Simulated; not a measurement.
# Monolayer H-MoS2: surface electronic structure, part 3 of 5

Wanted: the bands by layer, the work function or ionisation potential, and valence spectra of monolayer H-MoS2.

What experiments report for this system:
- Band energy, valence band maximum at K above that at Gamma: 0.16 eV (scanning tunnelling spectroscopy; monolayer grown on HOPG; 77 K; Difference of STS thresholds assigned to K and Gamma; monolayer on graphite). “Determination of band alignment in the single-layer MoS2/WSe2 heterojunction”, 2015, pmc:4518320.
- Spin–orbit splitting, valence band splitting at K: 144 meV (ARPES, EDC fit, hv=31 eV; MBE-grown epitaxial monolayer islands on graphene/Ir(111); 20 K; From a fit to the energy distribution curve at K; supported on graphene/Ir(111)). “Narrow photoluminescence peak of epitaxial MoS2 on graphene/Ir(111)”, 2018, arxiv:1809.01886.
- Spin–orbit splitting, valence band splitting at K: 150 meV (ARPES (earlier work); monolayer MoS2; rounded literature value quoted for comparison). Quoted in “Electronic Structure, Surface Doping, and Optical Response in Epitaxial WSe2 Thin Films”, 2016, arxiv:1603.06308.

DFT, PBE, plane-wave PAW, default files, scalar-relativistic (the session's first sound run).

So far, gap on the k-mesh (eV): step 2 (the crystal that the slab is cut from) 0.884.

## 4. Layer-resolved bands, DOS and potential (continued)

Regions along c: top from 10.2 to 14.6 Å, middle from 8.3 to 9.8 Å.

States with weight above 0.08 nearest the zero at K of the zone, within the window kept, -5.8 to 4.2 eV (levels that the program groups as degenerate share a row):

| E (eV) | weight, total | weight, top | weight, middle |
| --- | --- | --- | --- |
| -5.44 | 1.00 | 0.24 | 0.29 |
| -4.60 | 1.00 | 0.33 | 0.13 |
| -4.08 | 1.00 | 0.28 | 0.25 |
| -3.54 | 1.00 | 0.25 | 0.42 |
| -2.88 | 1.00 | 0.39 | 0.06 |
| -2.15 | 1.00 | 0.28 | 0.30 |
| 0.00 | 1.00 | 0.09 | 0.76 |
| 1.72 | 1.00 | 0.05 | 0.75 |
| 3.08 | 1.00 | 0.25 | 0.46 |
| 3.60 | 1.00 | 0.11 | 0.68 |

States with weight above 0.08 nearest the zero at Γ of the zone, within the window kept, -5.8 to 4.2 eV (levels that the program groups as degenerate share a row):

| E (eV) | weight, total | weight, top | weight, middle |
| --- | --- | --- | --- |
| -5.63 | 1.00 | 0.21 | 0.49 |
| -2.60 | 2.00 | 0.23 | 1.27 |
| -1.79 | 1.00 | 0.31 | 0.16 |
| -1.48 | 2.00 | 0.36 | 0.87 |
| -0.01 | 1.00 | 0.20 | 0.41 |
| 2.81 | 2.00 | 0.51 | 0.70 |
| 3.06 | 2.00 | 0.61 | 0.66 |

States with weight above 0.08 nearest the zero at M of the zone, within the window kept, -5.8 to 4.2 eV (levels that the program groups as degenerate share a row):

| E (eV) | weight, total | weight, top | weight, middle |
| --- | --- | --- | --- |
| -5.79 | 1.00 | 0.29 | 0.23 |
| -4.81 | 1.00 | 0.34 | 0.15 |
| -4.07 | 1.00 | 0.23 | 0.45 |
| -3.16 | 1.00 | 0.20 | 0.37 |
| -1.87 | 1.00 | 0.32 | 0.23 |
| -0.94 | 1.00 | 0.33 | 0.17 |
| -0.62 | 1.00 | 0.16 | 0.52 |
| 2.30 | 1.00 | 0.04 | 0.88 |
| 2.81 | 1.00 | 0.08 | 0.74 |
| 3.91 | 1.00 | 0.18 | 0.45 |

The largest force component on a free atom is 0.126 eV/Å. The relaxation held a dispersion term that this run leaves out, so the two needn't agree; the term doesn't enter the levels.

## 5. With spin–orbit coupling

This step: DFT, PBE, plane-wave PAW, default files, with spin-orbit coupling.

Spin–orbit coupling splits and shifts levels of heavy atoms, so the bands are solved again with spinors.

The input, input.yaml:

```yaml
crystal:
  lattice:
    - [3.1690000002, 0.0, 0.0]
    - [-1.5845000001, 2.7444345048, 0.0]
    - [0.0, 0.0, 18.130296]
  atoms:
    - { symbol: S, position: [0.6666666667, 0.3333333333, 0.5861096553] }
    - { symbol: Mo, position: [0.3333333333, 0.6666666667, 0.5] }
    - { symbol: S, position: [0.6666666667, 0.3333333333, 0.4138903447] }
kpoints:
  mp_grid: { grid: [12, 12, 1] }
  band_path:
    path:
      - [0.3333333333333, 0.3333333333333, 0.0]
      - [0.0, 0.0, 0.0]
      - [0.5, 0.0, 0.0]
      - [0.3333333333333, 0.3333333333333, 0.0]
    npoints: 20
scf:
  occupations: { method: fermi_dirac, width: 0.02 }
  n_extra_bands: 16
hamiltonian:
  xc: pbe
  pseudopotentials: { kind: paw_fr }
output:
  forces: true
  write_potential: true
  volumetric_format: []
  fatbands: true
magnetization:
  noncollinear: true
  spin_orbit: true
```

Started as:

```sh
$ dft run input.yaml --threads 2 --pin off --max-ram 4096MiB --backend cpu --events-out ev --progress --plain --runs-dir out
```

Numbers of over 12 decimals in the logs are rounded to 6 here.

The log of the run:

```text
[...]
non-collinear run that drives no moment, with spin-orbit: no starting moment large enough to seed its density (crystal.atoms[].spin), no starting occupations that ask for one, no magnetisation constraint and no magnetic field, so the semilocal B_xc is pinned to zero
Crystal: 3 atoms, lattice volume = 157.681 Å³
Basis set: ecut = 420 eV, 3061 PW (Γ), exchange–correlation on 48×48×250 points (8 copies of the dense FFT grid, shifted against one another)
Bands: 42, of which v1, the nominal top of the filled ones, is band 26 counted from 1 (25 counted from 0)
Symmetry: 12 space group operations + 12 with time reversal
[...]
k-points: 19 of 144 (time reversal used)
Projection manifold: j_resolved (fully-relativistic pseudo-atomic orbitals)
[...]
SCF iter   1: F=—  HF=-6765.456406 eV  |F-HF|=—  |Δ(HF+E_count)|=         —  Δρ=5.19e-2  dr2=6.54e0  dr2_m=0.00e0 (ungated)  ethr=3.10e-3  |M|=0.00e0 ∫|m|=0.00e0 μB  |m|>n=0.0e0 m-floor=0.0e0 τ_xc=0.0e0  β_m=0.30  ⟨swp⟩=11.7  Hψ=5537  notcnv=0  defer=44
[...]
SCF iter   9: F=-6763.991430 eV  HF=-6763.991430 eV  |F-HF|=7.13e-10  |Δ(HF+E_count)|=   2.17e-9  Δρ=1.30e-6  dr2=1.85e-9  dr2_m=0.00e0 (ungated)  ethr=3.85e-10  |M|=0.00e0 ∫|m|=0.00e0 μB  |m|>n=0.0e0 m-floor=0.0e0 τ_xc=0.0e0  ⟨swp⟩=22.2  Hψ=7166  notcnv=0
SCF 1 converged in 9 iterations: F = -6763.991430 eV  dr2 = 1.85e-9
[...]
SCF converged after 9 iterations
Magnetization: |M| = 0.0000 μB,  M = (+0.0000, +0.0000, +0.0000) μB
Absolute magnetization: 0.0000 μB (∫|m|)
  site 0: m = (+0.0000, +0.0000, +0.0000) μB, |m| = 0.0000 μB  (R = 0.99 Å)
  site 1: m = (+0.0000, +0.0000, +0.0000) μB, |m| = 0.0000 μB  (R = 0.99 Å)
  site 2: m = (+0.0000, +0.0000, +0.0000) μB, |m| = 0.0000 μB  (R = 0.99 Å)
Free energy (F): -6763.991430 eV
[...]
Internal energy: -6763.991430 eV  (E = F + TS)
E sigma→0 (E₀):  -6763.991430 eV
Fermi energy:    0.435200 eV
[...]
--- Forces (eV/Å), atoms counted from 1 ---
  atom   1  S      0.00000000     0.00000000     0.12732274
  atom   2  Mo    -0.00000000     0.00000000    -0.00000000
  atom   3  S      0.00000000     0.00000000    -0.12732274
  max |Σ_I F_I| component: 9.02e-17 eV/Å
--- Band table (eV; the first three rows and the last of 19) ---
  k-point 0: bands = [... 22 lower, -1.8929, -1.8929, -0.4634, -0.4634, 2.3155, 2.3155, 2.3953, 2.3953, ... 12 higher]
  k-point 1: bands = [... 22 lower, -1.6095, -1.6095, -0.5128, -0.5128, 2.2130, 2.2130, 2.3277, 2.3277, ... 12 higher]
  k-point 2: bands = [... 22 lower, -1.5217, -1.5217, -0.7419, -0.7419, 1.8706, 1.8706, 2.1656, 2.1656, ... 12 higher]
  k-point 18: bands = [... 22 lower, -2.6171, -2.5936, -0.5276, -0.3796, 1.2619, 1.2649, 2.6093, 2.6414, ... 12 higher]
```

Elapsed: 64 s, on 2 threads of Arm Neoverse V2, shared host; peak memory 0.76 GiB; 2.1 min of CPU time.

Numbers from this step:

| Item | Value |
| --- | --- |
| free energy | -6763.9914 eV |
| Fermi energy | 0.4352 eV |
| gap on the k-mesh | 1.642 eV |
| gap on the path | 1.641 eV |
| least direct gap on the path | 1.641 eV |
| valence top on path | 0 eV |
| ionisation potential, upper face | 5.871 eV |
| upper vacuum level less the lowest empty level (Kohn–Sham affinity) | 4.230 eV |
| ionisation potential, lower face | 5.871 eV |

Electronic bands along the path, in eV, zero at the valence-band maximum; v1 is the highest filled band, c1 the lowest empty one:

| point | v4 | v3 | v2 | v1 | c1 | c2 | c3 | c4 |
| --- | --- | --- | --- | --- | --- | --- | --- | --- |
| K | -2.24 | -2.21 | -0.15 | 0.00 | 1.64 | 1.64 | 2.99 | 3.02 |
| halfway | -1.12 | -1.08 | -0.89 | -0.82 | 1.85 | 1.92 | 2.43 | 2.45 |
| Γ | -1.51 | -1.51 | -0.08 | -0.08 | 2.69 | 2.69 | 2.77 | 2.77 |
| halfway | -1.39 | -1.39 | -0.79 | -0.79 | 2.11 | 2.11 | 2.33 | 2.33 |
| M | -1.02 | -1.02 | -0.69 | -0.69 | 2.22 | 2.22 | 2.74 | 2.74 |
| halfway | -1.96 | -1.95 | -0.43 | -0.32 | 2.08 | 2.13 | 2.95 | 3.10 |
| K | -2.24 | -2.21 | -0.15 | 0.00 | 1.64 | 1.64 | 2.99 | 3.02 |

Side by side:

| quantity | this run | base run | difference |
| --- | --- | --- | --- |
| ionisation potential, upper face (eV) | 5.8713 | 5.947 | -0.0757 |
| upper vacuum level less the lowest empty level (Kohn–Sham affinity) (eV) | 4.2298 | 4.2271 | 0.00270 |
| gap on the k-mesh (eV) | 1.6415 | 1.7200 | -0.0785 |

One result that differs is the gap on the k-mesh, 1.64 eV against 1.72 eV.

## 6. Core levels by total-energy differences

This step: DFT, PBE, plane-wave PAW, default files, scalar-relativistic.

System of this step: MoS2. The cell holds 12 atoms: 8 S and 4 Mo. Its edges and angles: a = 6.338 Å, b = 6.338 Å, c = 18.130 Å, α = 90.0°, β = 90.0°, γ = 120.0°. It derives from MoS2. How the cell was made: sheets cut from a layered crystal; 1 sheet. Regions: L1, 4 atoms (4 S); L2, 4 atoms (4 Mo); L3, 4 atoms (4 S). Vacuum lies along c.

One site of each element is chosen, so the run gives levels and no shifts between sites. Each chosen atom gets a core hole in a self-consistent pass of its own, in a cell repeated 2×2×1 to part the hole from its images.

The input, input.yaml:

```yaml
crystal:
  lattice:
    - [6.3380000005, 0.0, 0.0]
    - [-3.1690000002, 5.4888690096, 0.0]
    - [0.0, 0.0, 18.130296]
  atoms:
    - { symbol: S, position: [0.3333333333, 0.1666666667, 0.5861096553] }
    - { symbol: S, position: [0.3333333333, 0.6666666667, 0.5861096553] }
    - { symbol: S, position: [0.8333333333, 0.1666666667, 0.5861096553] }
    - { symbol: S, position: [0.8333333333, 0.6666666667, 0.5861096553] }
    - { symbol: Mo, position: [0.1666666667, 0.3333333333, 0.5] }
    - { symbol: Mo, position: [0.1666666667, 0.8333333333, 0.5] }
    - { symbol: Mo, position: [0.6666666667, 0.3333333333, 0.5] }
    - { symbol: Mo, position: [0.6666666667, 0.8333333333, 0.5] }
    - { symbol: S, position: [0.3333333333, 0.1666666667, 0.4138903447] }
    - { symbol: S, position: [0.3333333333, 0.6666666667, 0.4138903447] }
    - { symbol: S, position: [0.8333333333, 0.1666666667, 0.4138903447] }
    - { symbol: S, position: [0.8333333333, 0.6666666667, 0.4138903447] }
kpoints:
  mp_grid: { grid: [6, 6, 1] }
scf:
  occupations: { method: fermi_dirac, width: 0.02 }
  n_extra_bands: 8
hamiltonian:
  xc: pbe
  pseudopotentials: { kind: paw }
output:
  forces: true
  write_potential: true
  volumetric_format: []
  core_levels:
    shells: { Mo: "3d", S: "2p" }
    counted_from: conduction_bottom
    add_spin: always
```

The log of the run:

```text
[...]
Crystal: 12 atoms, lattice volume = 630.725 Å³
Basis set: ecut = 420 eV, 12373 PW (Γ), exchange–correlation on 90×90×250 points (8 copies of the dense FFT grid, shifted against one another)
Bands: 60, of which v1, the nominal top of the filled ones, is band 52 counted from 1 (51 counted from 0)
Symmetry: 48 space group operations
[...]
k-points: 7 of 36 (time reversal used)
[...]
SCF iter   1: F=—  HF=-27051.220322 eV  |F-HF|=—  |Δ(HF+E_count)|=         —  Δρ=3.21e-3  dr2=2.28e-2  ethr=1.77e-3  ⟨swp⟩=8.4  Hψ=1875  notcnv=0
[...]
SCF iter   7: F=-27051.251891 eV  HF=-27051.251891 eV  |F-HF|=1.46e-9  |Δ(HF+E_count)|=   2.30e-7  Δρ=2.81e-6  dr2=2.68e-8  ethr=9.62e-11  ⟨swp⟩=15.7  Hψ=4050  notcnv=0
SCF 1 converged in 7 iterations: F = -27051.251891 eV  dr2 = 2.68e-8
[...]
── core hole 1/2: 2p of S 0 ──
── 2p of S 0: 162.687 eV over the cell without the hole, in 14 iterations ──
── core hole 2/2: 3d of Mo 4 ──
── 3d of Mo 4: 228.561 eV over the cell without the hole, in 17 iterations ──
SCF converged after 7 iterations
Free energy (F): -27051.251891 eV
[...]
Internal energy: -27051.251891 eV  (E = F + TS)
E sigma→0 (E₀):  -27051.251891 eV
Fermi energy:    0.407774 eV
[...]
--- Forces (eV/Å), atoms counted from 1 ---
  atom   1  S     -0.00000000    -0.00000000     0.12637150
  atom   2  S     -0.00000000    -0.00000000     0.12637150
  atom   3  S     -0.00000000    -0.00000000     0.12637150
  atom   4  S      0.00000000    -0.00000000     0.12637150
  atom   5  Mo     0.00000000    -0.00000000    -0.00000000
  atom   6  Mo     0.00000000    -0.00000000    -0.00000000
  atom   7  Mo     0.00000000    -0.00000000    -0.00000000
  atom   8  Mo    -0.00000000    -0.00000000    -0.00000000
  atom   9  S      0.00000000    -0.00000000    -0.12637150
  atom  10  S      0.00000000    -0.00000000    -0.12637150
  atom  11  S      0.00000000    -0.00000000    -0.12637150
  atom  12  S     -0.00000000    -0.00000000    -0.12637150
  max |Σ_I F_I| component: 1.23e-16 eV/Å
--- Band table (eV; the first three rows and the last of 7) ---
  k-point 0: bands = [... 48 lower, -1.0766, -1.0766, -1.0766, -0.4687, 1.8450, 1.8450, 1.8450, 2.3569, ... 4 higher]
  k-point 1: bands = [... 48 lower, -1.2467, -0.9421, -0.9421, -0.5176, 1.8114, 1.8538, 1.8538, 2.1961, ... 4 higher]
  k-point 2: bands = [... 48 lower, -1.4236, -0.9373, -0.9373, -0.7455, 1.8017, 1.8017, 1.8057, 1.8741, ... 4 higher]
  k-point 6: bands = [... 48 lower, -1.2355, -1.2355, -1.2355, -0.4556, 1.2645, 1.5016, 1.5016, 1.5016, ... 4 higher]
--- Core levels from the conduction bottom, as differences alone (as output.core_levels.counted_from types it; a hole's nearest image at 6.3 Å) ---
  the holes have spin, as output.core_levels.add_spin types it
  atom         alike  shell      binding/eV   shift/eV difference/eV images/eV   SCF
  S 0              8     2p               –     +0.000       162.687         –    14
  Mo 4             4     3d               –     +0.000       228.561         –    17
  the dataset of S with a 2p hole: scattering error 0.001 eV (0.001 eV in the local channel); free atom: scalar-relativistic, large and small components
  the two lines of S's 2p: 2p1/2 +0.804 eV and 2p3/2 -0.402 eV off its levels, 1 : 2 in strength
  the dataset of Mo with a 3d hole: scattering error 0.005 eV; free atom: scalar-relativistic, large and small components
  the two lines of Mo's 3d: 3d3/2 +1.908 eV and 3d5/2 -1.272 eV off its levels, 2 : 3 in strength
```

Wall time 85 s (2 threads); peak memory 1.2 GiB.

This step gave:

* free energy: -27051.2519 eV
* Fermi energy: 0.4078 eV
* symmetry operations: 48
* gap on the k-mesh: 1.720 eV
* ionisation potential, upper face: 5.947 eV
* upper vacuum level less the lowest empty level (Kohn–Sham affinity): 4.227 eV
* ionisation potential, lower face: 5.947 eV

Each level is the free energy with the hole less that without it. The electron stays in the lowest empty state, so these are excitation energies, not binding energies. The hole's nearest image is 6.3 Å away.

| atom | region | shell | level (eV) | shift (eV) | j lines (eV) | doubts |
| --- | --- | --- | --- | --- | --- | --- |
| S1 | layer 1 | 2p | 162.69 | - | 163.49 / 162.29 | - |
| Mo5 | layer 2 | 3d | 228.56 | - | 230.47 / 227.29 | - |

Levels of p, d and f shells are means over their two j lines, weighted by degeneracy; the splitting comes from the atom's own solve. 

(Part 3 of 5 ends here.)

[Logs are printed without paths, hosts, clocks, repeated set-up lines and the standing remarks that a program may print on its own settings, such as how far it seeks lower states.]

[Hosts, paths, dates, database ids (printed as entryN), source tags and the programs' standing remarks are cut or masked in the printed files.]

[Maps of the electrostatic potential energy from the program leave out the sawtooth potential of an applied field or a dipole correction, so their vacuum need not be flat; work functions include it.]
